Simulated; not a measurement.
# Predicting a coupling of MnPt3 from a short series in isotropic strain

How does one exchange coupling of MnPt3 follow strain? One row of the series is withheld as a test of the fit.

Main program and level: unnamed code; PBEsol; plane-wave spin-polarised DFT, collinear, PAW, exchange couplings from one run's states; PAW set soft_1.

## Step 1: Set-up

It takes space group Pm-3m (No. 221, cubic). Conventional cell: a = 3.900 Å, b = 3.900 Å, c = 3.900 Å, α = 90.00°, β = 90.00°, γ = 90.00°. Mn has 12 Pt at 2.76 Å nearest. Nearest to Pt lie 4 Mn at 2.76 Å and 8 Pt at 2.76 Å. Farther neighbours are not listed.

## Step 2: The reference run

The input, input.yaml:

```yaml
crystal:
  lattice:
    - [3.9, 0.0, 0.0]
    - [0.0, 3.9, 0.0]
    - [0.0, 0.0, 3.9]
  atoms:
    - { symbol: Mn, position: [0.0, 0.0, 0.0], spin: 3.7 }
    - { symbol: Pt, position: [0.0, 0.5, 0.5] }
    - { symbol: Pt, position: [0.5, 0.0, 0.5] }
    - { symbol: Pt, position: [0.5, 0.5, 0.0] }
magnetization:
  spin_polarized: true
kpoints:
  mp_grid: { grid: [10, 10, 10] }
  band_path:
    path:
      - [0.0, 0.0, 0.0]
      - [0.0, 0.5, 0.0]
      - [0.5, 0.5, 0.0]
      - [0.0, 0.0, 0.0]
      - [0.5, 0.5, 0.5]
      - [0.0, 0.5, 0.0]
      - [0.5, 0.5, 0.5]
    npoints: 11
hamiltonian:
  xc: pbesol
  pseudopotentials: { kind: paw, paw: { folder: soft_1 }, xc_functional: pbe }
scf:
  occupations: { method: fermi_dirac, width: 0.1 }
  lower_state_search: "off"
output:
  write_bands: true
  eigenstates:
    nscf_kmesh: { grid: [10, 10, 10] }
    top_band: c70
    exchange_couplings: { magnetic: [{ species: Mn }] }
checkpoint:
  read: ground.run
```

Run with:

```sh
$ dft run input.yaml --threads 4 --pin off --max-ram 8192MiB --backend cpu --events-out ev --progress --plain --runs-dir out
```

Numbers of over 12 decimals in the logs are rounded to 6 here.

The program printed:

```text
[...]
k-point 0 ↑: bands = [... 31 lower, 21.0714, 21.0714, 21.3628, 21.8254, 21.8254, 21.8254, 22.9492, 22.9492, ... 5 higher]
  k-point 1 ↑: bands = [... 31 lower, 20.8293, 21.0699, 21.2484, 21.3797, 21.3797, 21.8257, 22.3344, 23.7389, ... 5 higher]
  k-point 2 ↑: bands = [... 31 lower, 20.6292, 20.8986, 20.8986, 20.9786, 21.0267, 21.0665, 21.8266, 25.0008, ... 5 higher]
  k-point 55 ↓: bands = [... 31 lower, 20.8911, 21.5031, 21.5031, 21.5031, 23.1776, 23.1776, 23.1776, 23.5608, ... 5 higher]
[key lines of the parts left out:]
SCF converged after 2 iterations
Magnetization: 4.1924 μB (36.5962 up, 32.4038 down)
Free energy (F): -41026.188279 eV
Fermi energy:    21.253796 eV
```

Wall time 81 s (4 threads of Intel Xeon 6975P-C (Granite Rapids), shared host); peak memory 2.3 GiB.

The state is ferromagnetic, the couplings are taken by the formula for constrained moments, and E = −Σ J_ij e_i·e_j over ordered pairs of unit vectors. The series follows the Mn–Mn pairs at 3.90 Å that are the strongest in this run. The other runs scale the cell and the atoms with it by 1 + ε, without relaxing, and converge the same order anew.

## Step 3: The series

| strain ε (%) | J (meV) | mean-field temperature (K) | largest moment (μB) | cheapest rotation on the mesh | gap |
| --- | --- | --- | --- | --- | --- |
| -4 | 9.621 | 173 | 3.44 | not negative | none |
| -2 | 9.372 | 285 | 3.59 | not negative | none |
| -1 | 9.116 | 309 | 3.66 | not negative | none |
| 0 | 8.796 | 319 | 3.72 | not negative | none |
| +1 | 8.429 | 319 | 3.79 | not negative | none |
| +2 | ? | ? | ? | ? | ? |
| +4 | 7.133 | 263 | 3.97 | not negative | none |

The cheapest rotation is the lowest energy of a small turn of the moments; a negative one marks a state that is not the lowest by its couplings. Wanted: J at strain ε = +2 %.

## Step 4: The fit

J is a net of several terms, and no law is assured; as a first guess try a power of the distance, |J| ∝ d^(−n), a straight line of ln|J| against ln(1 + ε): ln|J| = a + b ln(1 + ε), with n = −b.

| x = ln(1 + ε) | y = ln\|J\| | x − x̄ | y − ȳ | fit |
| --- | --- | --- | --- | --- |
| -0.04082 | 2.264 | -0.0372 | 0.100 | 2.305 |
| -0.02020 | 2.238 | -0.0166 | 0.0740 | 2.227 |
| -0.01005 | 2.210 | -0.00640 | 0.0463 | 2.188 |
| 0 | 2.174 | 0.00365 | 0.0106 | 2.150 |
| 0.009950 | 2.132 | 0.0136 | -0.0321 | 2.112 |
| 0.03922 | 1.965 | 0.0429 | -0.199 | 2.001 |

With x̄ = -0.003651 and ȳ = 2.164, least squares gives b = Σ(x − x̄)(y − ȳ)/Σ(x − x̄)² = -3.797 and a = ȳ − b x̄ = 2.150. At x = 0.01980 the line gives y = 2.075, so J = 7.96 meV.

## Step 5: Summary of results

| Item | Value |
| --- | --- |
| J predicted by the fit | 7.96 meV |
| J of the withheld run | 8.03 meV |
| mean-field temperature of the withheld run | 312 K |
| largest moment of the withheld run | 3.85 μB |
| its cheapest rotation and gap | not negative, none |

The fit predicts 7.96 meV, and the withheld run gave 8.03 meV: a miss of under 1 %. The line holds the rows used within 5 % of J. The mean exponent is n = 3.8; between neighbouring rows it runs from 1.3 to 5.7. In 1 of the 7 runs the program gave no Tyablikov temperature (mean unsettled).

**Limits.** Computed site moments are counted inside spheres whose size follows the cell. Atoms were strained with the cell and not relaxed. Temperatures are mean-field values for classical spins, which lie above the model's own transition. Against total energies, these couplings put the other orders at 41 meV («antiferro q=(0,1/2,1/2) +−», self-consistent 19), 37 meV («antiferro q=(0,0,1/2) +−», self-consistent 23) and 142 meV («antiferro q=(1/2,1/2,1/2) +−», self-consistent 166) a magnetic atom above «ferro +» (free energies at a smearing of 0.1 eV; pairs out to 11.0 Å, the last 1 Å of which moves the sums by up to 1.0e-4 meV; q in fractions of the reciprocal vectors of the smallest cell). The cell is a database entry; whether it is the phase that this substance takes at low temperature was not checked, so the results belong to this structure alone. The program's own search for lower states was off in the run that this rests on.

[Logs and program files are shortened in this print: banners, set-up blocks, solver, clock and traceback lines can be left out without a mark of their own.]

[Logs are printed without paths, hosts, clocks, repeated set-up lines and the standing remarks that a program may print on its own settings, such as how far it seeks lower states.]

[Hosts, paths, dates, database ids (printed as entryN), source tags and the programs' standing remarks are cut or masked in the printed files.]

[Where a cell is said to come from a database of computed structures, the database is the Materials Project.]
